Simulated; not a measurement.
## λ, α²F and ρ(T) of SrBi3 (Pm-3m)

The plan: relax SrBi3 (Pm-3m), check its phonons, and, if the lattice is stable, compute its Eliashberg function and ρ(T).

Method: DFT PBEsol, scalar-relativistic, plane waves, PAW; PAW set soft_1.

**What experiment says.**

For SrBi3 (single crystal grown from Bi self-flux), “Spin-orbit coupling enhanced superconductivity in Bi-rich compounds ABi3 (A=Sr and Ba)” (2015, arxiv:1510.05719) gives, by heat capacity: Sommerfeld coefficient γ (electronic specific heat coefficient from fit of Cp/T) 10.249 mJ/(mol K²).

### Step 1. Starting point

Symmetry: Pm-3m, No. 221, cubic system. The conventional cell has a = 5.052 Å, b = 5.052 Å, c = 5.052 Å, α = 90.00°, β = 90.00°, γ = 90.00°. Nearest to Sr lie 12 Bi at 3.57 Å. Nearest to Bi lie 8 Bi at 3.57 Å and 4 Sr at 3.57 Å. Farther neighbours are not listed.

### Step 2. Relaxation

Lattice constant and positions set the bands and the force constants, so the cell is relaxed first.

File input.yaml:

```yaml
crystal:
  lattice:
    - [5.05221907, 0.0, 0.0]
    - [0.0, 5.05221907, 0.0]
    - [0.0, 0.0, 5.05221907]
  atoms:
    - { symbol: Sr, position: [0.0, 0.0, 0.0] }
    - { symbol: Bi, position: [0.5, 0.5, 0.0] }
    - { symbol: Bi, position: [0.5, 0.0, 0.5] }
    - { symbol: Bi, position: [0.0, 0.5, 0.5] }
kpoints:
  mp_grid: { grid: [6, 6, 6] }
hamiltonian:
  xc: pbesol
  pseudopotentials: { kind: paw, paw: { folder: soft_1 }, xc_functional: pbe }
scf:
  occupations: { method: gaussian, width: 0.1 }
output:
  forces: true
  stress: true
  eigenvalues: true
relax:
  adjacent_minimum: "off"
  f_tol: 0.005
  max_steps: 80
  cell: { stress_tol: 0.05 }
```

Command:

```console
$ dft run input.yaml --threads 16 --pin off --max-ram 92160MiB --backend cuda --events-out ev --progress --plain --runs-dir out --max-vram 78GiB
```

Numbers of over 12 decimals in the logs are rounded to 6 here.

The program printed:

```text
Engine: dft, aarch64-unknown-linux-gnu
Pseudopotentials: kind: paw
Pseudopotential: Sr, paw, valence charge 10, recommended cutoff 420 eV (normal), soft_1/Sr.paw
Pseudopotential: Bi, paw, valence charge 15, recommended cutoff 420 eV (normal), soft_1/Bi.paw
Functional definition: PBEsol
  exchange = pbesol_x
  correlation = pbesol_c
[...]
Crystal: 4 atoms, lattice volume = 128.957 Å³
Basis set: ecut = 420 eV, 2517 PW (Γ), exchange–correlation on 72×72×72 points (8 copies of the dense FFT grid, shifted against one another)
Bands: 33, of which v1, the nominal top of the filled ones, is band 28 counted from 1 (27 counted from 0)
Symmetry: 48 space group operations
Space group: Pm-3m (ITA 221), of the structure as read, at distance tolerance 5.1e-5 Å
k-points: 20 of 216
Non-local potential: Sr, projectors of the file, l = 0: 3, l = 1: 2, l = 2: 2
Non-local potential: Bi, projectors of the file, l = 0: 2, l = 1: 2, l = 2: 2, l = 3: 1
PAW form: soft (Blöchl's): semilocal exchange-correlation on the pseudo side does not see the compensation charge
PAW frozen core: Sr, regenerated for the run's functional, and the local potential with it (the file was generated under x = pbe(κ = 0.804, μ = 0.219515), c = pbe(β = 0.066725))
PAW frozen core: Bi, regenerated for the run's functional, and the local potential with it (the file was generated under x = pbe(κ = 0.804, μ = 0.219515), c = pbe(β = 0.066725))
PAW one-centre angular grid: Sr, 110 points (default); XC on 64 Gauss nodes
PAW one-centre angular grid: Bi, 590 points (default); XC on 64 Gauss nodes
Initial density: superposition of atomic densities (chi_scale 0.1, normalization cell, long waves kept (reshape's long-wave potential 0.00 eV rms))
Initial wavefunctions: pseudopotential atomic-orbital guess
[...]
Functional: x = pbesol(κ = 0.804, μ = 0.123457), c = pbesol(β = 0.046)
SCF iter   1: F=—  HF=-40229.143476 eV  |F-HF|=—  |Δ(HF+E_count)|=         —  Δρ=3.21e-2  dr2=4.88e0  ethr=3.10e-3  ⟨swp⟩=10.3  Hψ=3779  notcnv=0
preconditioner: auto → Kerker (q_TF=auto, 2.367 Å⁻¹)  [metal: Δε(μ)=0.010 eV  Ē_g=17.808 eV  σ=0.100 eV  W_gap=0.06  n_scr=26 (ndim 8)  ℏωp=23.8 eV  f_vac=0.000  D(μ)=3.87/eV (n_scr^D=26)]
SCF iter   2: F=—  HF=-40228.197123 eV  |F-HF|=—  |Δ(HF+E_count)|=   9.46e-1  Δρ=1.83e-2  dr2=1.76e0  ethr=3.10e-3  ⟨swp⟩=3.0  Hψ=1015  notcnv=0
[...]
SCF iter   8: F=-40227.604374 eV  HF=-40227.604374 eV  |F-HF|=3.59e-8  |Δ(HF+E_count)|=   3.42e-8  Δρ=4.96e-6  dr2=7.26e-8  ethr=1.82e-10  ⟨swp⟩=7.8  Hψ=4131  notcnv=0
SCF 1 converged in 8 iterations: F = -40227.604374 eV  dr2 = 7.26e-8
  greatest PAW one-centre occupation: 0.988 electrons in one spin orbital (limit 2), on the Bi atom at site 2 (counted from 0), in its partial waves of l = 2
relax step   1: F+E_penalty+E_count = -40227.60437357 eV  Δ(F+E_penalty+E_count) = +0.000e0 eV  max|allowed force component| = 4.231e-24 eV/Å  Δτ_max = 0.0000 Å  P = -1.780 GPa  Ω = 128.957 Å³  (8 SCF iters, dr2 threshold 1.00e-7 eV, accepted)
[...]
Crystal: 4 atoms, lattice volume = 122.819 Å³
Basis set: ecut = 420 eV, 2373 PW (Γ), exchange–correlation on 72×72×72 points (8 copies of the dense FFT grid, shifted against one another)
[...]
iter 1 solved again at ethr=2.45e-5 eV; its pass at ethr=3.10e-3 eV (dr2=1.35e-2 eV) is discarded
SCF iter   1: F=—  HF=-40227.638390 eV  |F-HF|=—  |Δ(HF+E_count)|=         —  Δρ=1.57e-3  dr2=1.40e-2  ethr=2.45e-5  ⟨swp⟩=1.9  Hψ=3752  notcnv=0
preconditioner: auto → Resta (q_TF=auto, 2.386 Å⁻¹)  ε∞=2.7  [insulator: Δε(μ)=0.149 eV  Ē_g=18.734 eV  σ=0.100 eV  W_gap=0.62  n_scr=26 (ndim 8)  ℏωp=24.4 eV  f_vac=0.000  D(μ)=2.19/eV (n_scr^D=18)  ε∞_Penn≈2.7]
SCF iter   2: F=—  HF=-40227.634223 eV  |F-HF|=—  |Δ(HF+E_count)|=   4.17e-3  Δρ=6.93e-4  dr2=2.05e-3  ethr=2.45e-5  ⟨swp⟩=2.0  Hψ=766  notcnv=0
[...]
SCF iter   5: F=-40227.633679 eV  HF=-40227.633679 eV  |F-HF|=1.04e-9  |Δ(HF+E_count)|=   1.38e-7  Δρ=4.68e-6  dr2=2.75e-8  ethr=7.27e-10  ⟨swp⟩=8.8  Hψ=3915  notcnv=0
SCF 2 converged in 5 iterations: F = -40227.633679 eV  dr2 = 2.75e-8
  greatest PAW one-centre occupation: 0.988 electrons in one spin orbital (limit 2), on the Bi atom at site 3 (counted from 0), in its partial waves of l = 2
relax step   2: F+E_penalty+E_count = -40227.63367866 eV  Δ(F+E_penalty+E_count) = -2.931e-2 eV  max|allowed force component| = 4.929e-24 eV/Å  Δτ_max = 0.0000 Å  P = +0.366 GPa  Ω = 122.819 Å³  energy of the carried Pulay correction = +3.904e-4 eV  (5 SCF iters, dr2 threshold 4.00e-7 eV, accepted)
[...]
Crystal: 4 atoms, lattice volume = 123.825 Å³
[...]
iter 1 solved again at ethr=7.36e-7 eV; its pass at ethr=3.10e-3 eV (dr2=4.05e-4 eV) is discarded
[...]
SCF iter   4: F=-40227.634671 eV  HF=-40227.634671 eV  |F-HF|=2.22e-8  |Δ(HF+E_count)|=   6.34e-8  Δρ=7.57e-6  dr2=7.62e-8  ethr=6.10e-10  ⟨swp⟩=7.8  Hψ=3915  notcnv=0
SCF 3 converged in 4 iterations: F = -40227.634671 eV  dr2 = 7.62e-8
relax step   3: F+E_penalty+E_count = -40227.63467142 eV  Δ(F+E_penalty+E_count) = -9.928e-4 eV  max|allowed force component| = 1.292e-24 eV/Å  Δτ_max = 0.0000 Å  P = -0.026 GPa  Ω = 123.825 Å³  energy of the carried Pulay correction = +3.251e-4 eV  (4 SCF iters, dr2 threshold 3.35e-7 eV, accepted)
[...]
iter 1 solved again at ethr=2.73e-7 eV; its pass at ethr=3.10e-3 eV (dr2=1.50e-4 eV) is discarded
SCF iter   1: F=—  HF=-40227.634229 eV  |F-HF|=—  |Δ(HF+E_count)|=         —  Δρ=2.56e-5  dr2=1.85e-7  ethr=2.73e-7  ⟨swp⟩=3.8  Hψ=5534  notcnv=0
[...]
SCF iter   2: F=—  HF=-40227.634347 eV  |F-HF|=—  |Δ(HF+E_count)|=   1.18e-4  Δρ=1.34e-5  dr2=5.59e-8  ethr=3.35e-10  ⟨swp⟩=3.0  Hψ=1385  notcnv=0
SCF iter   3: F=—  HF=-40227.634347 eV  |F-HF|=—  |Δ(HF+E_count)|=   4.90e-8  Δρ=9.57e-7  dr2=1.10e-9  ethr=1.02e-10  ⟨swp⟩=2.1  Hψ=1017  notcnv=0
SCF iter   4: F=—  HF=-40227.634347 eV  |F-HF|=—  |Δ(HF+E_count)|=  6.33e-10  Δρ=2.95e-7  dr2=1.02e-10  ethr=2.00e-12  ⟨swp⟩=2.2  Hψ=1070  notcnv=0
SCF iter   5: F=-40227.634347 eV  HF=-40227.634347 eV  |F-HF|=0.00e0  |Δ(HF+E_count)|=  2.18e-11  Δρ=5.09e-8  dr2=2.90e-12  ethr=1.00e-12  ⟨swp⟩=6.2  Hψ=2818  notcnv=0
SCF 4 converged in 5 iterations: F = -40227.634347 eV  dr2 = 2.90e-12
relax step   4: F+E_penalty+E_count = -40227.63434735 eV  Δ(F+E_penalty+E_count) = +3.241e-4 eV  max|allowed force component| = 2.968e-27 eV/Å  Δτ_max = 0.0000 Å  P = -0.027 GPa  Ω = 123.825 Å³  stress off target by 2.73e-2 GPa  SCF on the basis re-selected at this cell (its energy is not comparable with the rows above)  (5 SCF iters)
basis re-selected at this cell: Δ(F+E_penalty+E_count) = +3.241e-4 eV, ΔP = -0.001 GPa vs the last step (what re-selecting the basis moved, of the pressure what is left beyond the Pulay correction that the steps carried, after the strain that the cell walked since its last selection, with what the two solves' SCF thresholds leave and, on support functions, any second-order correction that the steps lacked; it is no m [...]
SCF converged after 5 iterations
Free energy (F): -40227.634347 eV
Harris-Foulkes:  -40227.634347 eV  (|F-HF|=0.00e0)
Internal energy: -40227.623974 eV  (E = F + TS)
E sigma→0 (E₀):  -40227.629161 eV
Entropy (-TS):   -0.010374 eV (-2.593 meV/atom)
Fermi energy:    11.196140 eV
--- Per-component energies (eV) ---
  E_band       = -330.936414
  E_kinetic    = 998.303310
  E_local      = -4338.943673  (includes V_loc(G=0)·N_el)
  E_nonlocal   = 1464.146575
  E_hartree    = 1513.122656
  E_xc         = -626.328440
  E_vxc        = -550.069475  (∫ρ·V_xc dr)
  E_paw        = -34168.729238  (= ΣΔE_a)
  E_vpaw       = -930.619026  (= ΣTr[D̂ρ^β])
  E_aug_tail   = 0.000577  (compensation charges beyond the density's cutoff)
  E_ewald      = -5069.599472
  E_core_change = 0.403731  (= ΣΔE_core)
  E_smearing   = -0.010374  (= −TS)
  E_closure    = 0.000000  (closes the sum)
  Σ components = -40227.634347   (vs F -40227.634347, Δ=0.00e0)
--- Forces (eV/Å), atoms counted from 1 ---
  atom   1  Sr     0.00000000    -0.00000000     0.00000000
  atom   2  Bi    -0.00000000     0.00000000     0.00000000
  atom   3  Bi    -0.00000000     0.00000000    -0.00000000
  atom   4  Bi    -0.00000000     0.00000000    -0.00000000
  max |Σ_I F_I| component: 3.74e-27 eV/Å
--- Stress (GPa, compression-positive) ---
       -0.027280       0.000000      -0.000000
        0.000000      -0.027280      -0.000000
       -0.000000      -0.000000      -0.027280
  P = ⅓ Tr σ = -0.0273 GPa (-0.273 kbar)
--- Band table (eV; the first three rows and the last of 20) ---
  k-point 0: bands = [... 24 lower, 7.6946, 11.6190, 11.6190, 11.6190, 12.6547, 13.2287, 13.2287, 13.9023, ... 1 higher]
  k-point 1: bands = [... 24 lower, 7.9695, 10.6901, 11.1404, 11.1404, 12.7588, 13.2774, 13.7552, 13.7552, ... 1 higher]
  k-point 2: bands = [... 24 lower, 8.6582, 9.7508, 10.4595, 10.4595, 11.4992, 13.2154, 13.2154, 14.0628, ... 1 higher]
  k-point 19: bands = [... 24 lower, 7.4094, 7.4094, 12.5787, 14.6866, 14.6866, 14.6866, 14.7577, 14.7577, ... 1 higher]
--- Relaxed structure (3 steps of the walk, 3 accepted, 1 SCFs on fresh bases) ---
  F+E_penalty+E_count = -40227.63434735 eV   max|allowed force component| = 2.968e-27 eV/Å   (the final SCF, on the basis selected at the relaxed cell)
  cell:  # Å, volume = 123.8253 Å³
    - [4.984289, 0, 0]
    - [0, 4.984289, 0]
    - [0, 0, 4.984289]
  atoms:
    - { symbol: Sr, position: [0, 0, 0] }
    - { symbol: Bi, position: [0.5, 0.5, 0] }
    - { symbol: Bi, position: [0.5, 0, 0.5] }
    - { symbol: Bi, position: [0, 0.5, 0.5] }
```

Elapsed: 4 s, on 1 × NVIDIA GB200 with 16 threads of Arm Neoverse V2, shared host; peak memory 1.2 GiB; 6.1 s of CPU time.

The steps of the relaxation:

```tsv
step	energy less that of the first step (eV)	largest force component (eV/Å)	pressure (GPa)	volume (Å³)
1	0.0000	0.0000	-1.78	128.96
2	-0.0293	0.0000	0.37	122.82
3	-0.0303	0.0000	-0.03	123.83
4*	-0.0300	0.0000	-0.03	123.83
```

Relaxation steps marked * repeat the geometry before them on a plane-wave basis chosen anew for their cell, so energy and pressure can jump there.

The run keeps the 48 symmetry operations that it works with, so distortions that break them were not tested.

```tsv
conventional cell, symmetrised	before	after	change
a (Å)	5.052	4.984	-1.3 %
b (Å)	5.052	4.984	-1.3 %
c (Å)	5.052	4.984	-1.3 %
volume (Å³/atom)	32.24	30.96	-4.0 %
```

The relaxed structure:

```xyz
4
Lattice="4.9843 0.0000 0.0000 0.0000 4.9843 0.0000 0.0000 0.0000 4.9843" Properties=species:S:1:pos:R:3 pbc="T T T"
Sr    0.0000    0.0000    0.0000
Bi    2.4921    2.4921    0.0000
Bi    2.4921    0.0000    2.4921
Bi    0.0000    2.4921    2.4921
```

This step gave:

```
pressure          : -0.02728 GPa
volume per atom   : 30.96 Å³/atom
metallic on mesh  : yes
gap on the k-mesh : 0 eV
```

The largest force is now zero by symmetry and the largest stress component 0.027 GPa, small enough for phonons.

### Step 3. Coupling and resistivity: q 2×2×2, k 4×4×4, scattering 8×8×8

Phonons, couplings and the Boltzmann equation in one run.

File input.yaml:

```yaml
crystal:
  lattice:
    - [4.9842885564, 0.0, 0.0]
    - [0.0, 4.9842885564, 0.0]
    - [0.0, 0.0, 4.9842885564]
  atoms:
    - { symbol: Sr, position: [0.0, 0.0, 0.0] }
    - { symbol: Bi, position: [0.5, 0.5, 0.0] }
    - { symbol: Bi, position: [0.5, 0.0, 0.5] }
    - { symbol: Bi, position: [0.0, 0.5, 0.5] }
kpoints:
  mp_grid: { grid: [4, 4, 4] }
hamiltonian:
  xc: pbesol
  pseudopotentials: { kind: paw, paw: { folder: soft_1 }, xc_functional: pbe }
scf:
  occupations: { method: methfessel_paxton, width: 0.2 }
output:
  eigenvalues: true
phonons:
  method: dfpt
  qmesh: [2, 2, 2]
  temperatures: { t_max: 1000, t_step: 50 }
  qpath:
    path:
      - [[0.0, 0.0, 0.0], [0.0, 0.5, 0.0], [0.5, 0.5, 0.0], [0.0, 0.0, 0.0], [0.5, 0.5, 0.5], [0.0, 0.5, 0.0]]
      - [[0.5, 0.5, 0.5], [0.5, 0.5, 0.0]]
    npoints: 6
  electrical_resistivity:
    mesh: [8, 8, 8]
    temperatures: [20.0, 50.0, 80.0, 100.0, 150.0, 200.0, 273.0, 300.0, 400.0, 500.0, 600.0, 800.0]
  superconductivity: { mesh: [8, 8, 8] }
```

The program printed:

```text
[...]
Crystal: 4 atoms, lattice volume = 123.825 Å³
Basis set: ecut = 420 eV, 2469 PW (Γ), exchange–correlation on 72×72×72 points (8 copies of the dense FFT grid, shifted against one another)
Bands: 33, of which v1, the nominal top of the filled ones, is band 28 counted from 1 (27 counted from 0)
Symmetry: 48 space group operations
k-points: 10 of 64
[...]
SCF iter   1: F=—  HF=-40229.309984 eV  |F-HF|=—  |Δ(HF+E_count)|=         —  Δρ=3.24e-2  dr2=4.64e0  ethr=3.10e-3  ⟨swp⟩=9.2  Hψ=1703  notcnv=0
[...]
SCF iter   2: F=—  HF=-40227.887009 eV  |F-HF|=—  |Δ(HF+E_count)|=    1.42e0  S|Δr|=    0.00e0  Δρ=1.03e-2  dr2=3.84e-1  ethr=3.10e-3  ⟨swp⟩=3.2  Hψ=619  notcnv=0  defer=3
[...]
SCF iter  10: F=-40227.752938 eV  HF=-40227.752938 eV  |F-HF|=1.46e-11  |Δ(HF+E_count)|=  7.28e-12  S|Δr|=    0.00e0  Δρ=2.48e-8  dr2=9.35e-13  ethr=1.00e-12  ⟨swp⟩=10.8  Hψ=2021  notcnv=0
SCF 1 converged in 10 iterations: F = -40227.752938 eV  dr2 = 9.35e-13
[...]
phonons: the bands overlap, so this run is a metal and interpolates without the dipole-dipole term. If the crystal is really an insulator or semiconductor, its LO-TO splitting is missing
[...]
NSCF: frozen V_eff on 10 k-points
[...]
DFPT response loops at q = (0, 0, 0) (fractional): preconditioner auto → Kerker (q_TF=auto, 2.383 Å⁻¹) (partly filled bands, converged f_vac=0.000); β = 1.00, the filter's whole step (`scf.mixing.beta` (0.50) is not read by the response loops under this deck's `scf.mixing.preconditioner`; to damp them name `kerker` or `kerker_dos`, under which they read `scf.mixing.beta`, and type it under 1.00, their step now; both keys bind the ground state too); Anderson in place of MSR1; while a model of the screening serves, it and β = 1 on shorter waves in the place of filter and β
[...]
SCF iter   1: F=—  HF=-40229.309984 eV  |F-HF|=—  |Δ(HF+E_count)|=         —  Δρ=3.24e-2  dr2=4.64e0  ethr=3.10e-3  ⟨swp⟩=9.2  Hψ=1703  notcnv=0
[...]
SCF 2 converged in 10 iterations: F = -40227.752938 eV  dr2 = 9.18e-13
[...]
SCF converged after 10 iterations
[...]
mean free path at 50 K (of a tensor a third of its trace): 43.9 nm by what each carries, 38.8 by the Fermi surface alone
  Hall coefficient in a weak field at 50 K (a third of the trace): 2.329e-10 m³/C (how far it moves between the two finest meshes is not known); by each state's relaxation time: 2.206e-10 m³/C; by a constant relaxation time: 1.277e-10 m³/C
[...]
the resistivity times a path that all electrons share, by the Fermi surface of the deck's mesh alone (a third of the trace): 1.246e-15 Ω·m²
  not converged in the mesh (λ; λ_tr; the resistivity at 20 K by 20.06 %; the resistivity at 50 K by 20.09 %; the resistivity at 80 K by 20.86 %; the resistivity at 100 K by 21.17 %; the resistivity at 150 K by 21.73 %; the resistivity at 200 K by 22.26 %; the resistivity at 273 K by 23.00 %; the resistivity at 300 K by 23.24 %; the resistivity at 400 K by 23.93 %; the resistivity at 500 K by 24.26 %; the resistivity [...]
  vibrations of 8 cells: unjudged by the run; compare a larger repeat
  the changes of the potential over all sites missed a rigid shift's by 0.00 % (the site terms' by 0.00 %)
  at the force constants' own smearing the fine mesh and the k-points of their solves give squared frequencies that differ by 30.1 % of the larger at the most, at (0, -0.5, -0.5)
--- Superconductivity: potentials and phonons of a 2×2×2 supercell ---
           mesh         λ    ħω_log (meV)  μ* declared at (meV)
          8×8×8    0.8088           6.057                7.036
          4×4×4    0.8006           6.009                6.977
  λ by the species' shares of the modes' patterns: Sr 0.1098, Bi 0.6990
  with the Fermi level up to 15.1 meV (the hardest mode) off, states and modes as they are: density of states 0.9755 to 0.9787 /eV of one spin and cell, λ 0.8075 to 0.8095
  transition temperature on the deck's mesh (K), isotropic and anisotropic, restricted to the Fermi surface (FSR) and over the full bandwidth (FBW), and the last with the density of states resolved in a narrower window:
        μ*   McMillan   Allen–Dynes      iso. FSR      iso. FBW    aniso. FSR    aniso. FBW  narrow window
      0.08      3.815         4.008         3.836         3.836         4.005         4.005          4.005
      0.10      3.368         3.523         3.317         3.317         3.492         3.492          3.492
      0.12      2.939         3.062         2.833         2.833         3.012         3.012          3.012
      0.13      2.731         2.841         2.605         2.605         2.786         2.785          2.785
      0.14      2.529         2.627         2.386         2.386         2.568         2.568          2.568
      0.16      2.142         2.219         1.978         1.978         2.161         2.161          2.161
      0.20      1.449         1.494         1.285         1.285         1.463         1.463          1.463
  isotope coefficients −∂ln Tc/∂ln M under μ* = 0.13, the force constants as they are, of the isotropic transitions restricted to the Fermi surface and over the full bandwidth: Sr 0.027 and 0.027, Bi 0.400 and 0.400
  gaps at the Fermi level over the full bandwidth under μ* = 0.1, 0.873 K: 0.381 to 0.727 meV
[...]
converged in the mesh: between neighbouring meshes, the two finest first, λ moves by 1.01 % and the anisotropic transition temperature over the full bandwidth at μ* = 0.13 by 3.33 %; converged means that the two finest part by at most 2.00 % and 5.00 %
  vibrations of 8 cells: unjudged by the run; compare a larger repeat
[...]
```

The job ended after 18 s (1 × NVIDIA GB200 with 16 threads; peak memory 3.7 GiB; 2 min of CPU time).

Reading the cycles: dr2 is the Hartree energy of the density residual (eV), the measure of convergence; HF is the Harris–Foulkes estimate of the energy, which meets the free energy F at convergence.

This step gave:

* zero-point energy: 0.05198 eV/cell
* share of imaginary modes in the plain interpolation between solved wavevectors: 0
* highest frequency, solved or plainly interpolated: 118.5 cm⁻¹
* Debye temperature (second moment): 140 K
* resistivity at 300 K: 23.64 μΩ cm
* coupling constant λ: 0.8088
* density of states at the Fermi level: 0.9771 states/eV a spin and cell
* log mean phonon energy ħω_log: 6.057 meV
* transport coupling constant λ_tr: 0.8541, 0.8541, 0.8541 (xx, yy, zz)
* Drude plasma energy: 6.49, 6.49, 6.49 eV (xx, yy, zz)
* resistivity times mean free path: 12.46, 12.46, 12.46 × 10⁻¹⁶ Ω m² (xx, yy, zz)
* second-moment phonon energy ħω₂: 7.036 meV

Resistivity, by row:

```tsv
T (K)	ρ_xx (μΩ cm)	ρ_yy	ρ_zz	ρ by Ziman's lowest order, mean	ρ by relaxation times, mean	within 2 % of the coarser mesh
20	0.5104	0.5104	0.5104	0.6571	0.486	no
50	3.209	3.209	3.209	3.368	2.988	no
80	5.844	5.844	5.844	6.029	5.454	no
100	7.529	7.529	7.529	7.747	7.032	no
150	11.63	11.63	11.63	11.95	10.87	no
200	15.66	15.66	15.66	16.08	14.64	no
273	21.49	21.49	21.49	22.06	20.09	no
300	23.64	23.64	23.64	24.27	22.1	no
400	31.61	31.61	31.61	32.45	29.55	no
500	39.62	39.62	39.62	40.69	37.04	no
600	47.73	47.73	47.73	49.03	44.62	no
800	64.27	64.27	64.27	66.09	60.1	no
```

The run reports squared frequencies that differ by up to 30 % between the solve mesh and the fine mesh. By its own test the run is not converged in the mesh. λ = 0.809 and 23.6 μΩ cm at 300 K. The run's own test puts 23 % between its two finest meshes on the component of the resistivity at 300 K that moves most, so it is not converged.

[end of part 1 of 2]

[Logs are printed without paths, hosts, clocks, repeated set-up lines and the standing remarks that a program may print on its own settings, such as how far it seeks lower states.]

[Hosts, paths, dates, database ids (printed as entryN), source tags and the programs' standing remarks are cut or masked in the printed files.]
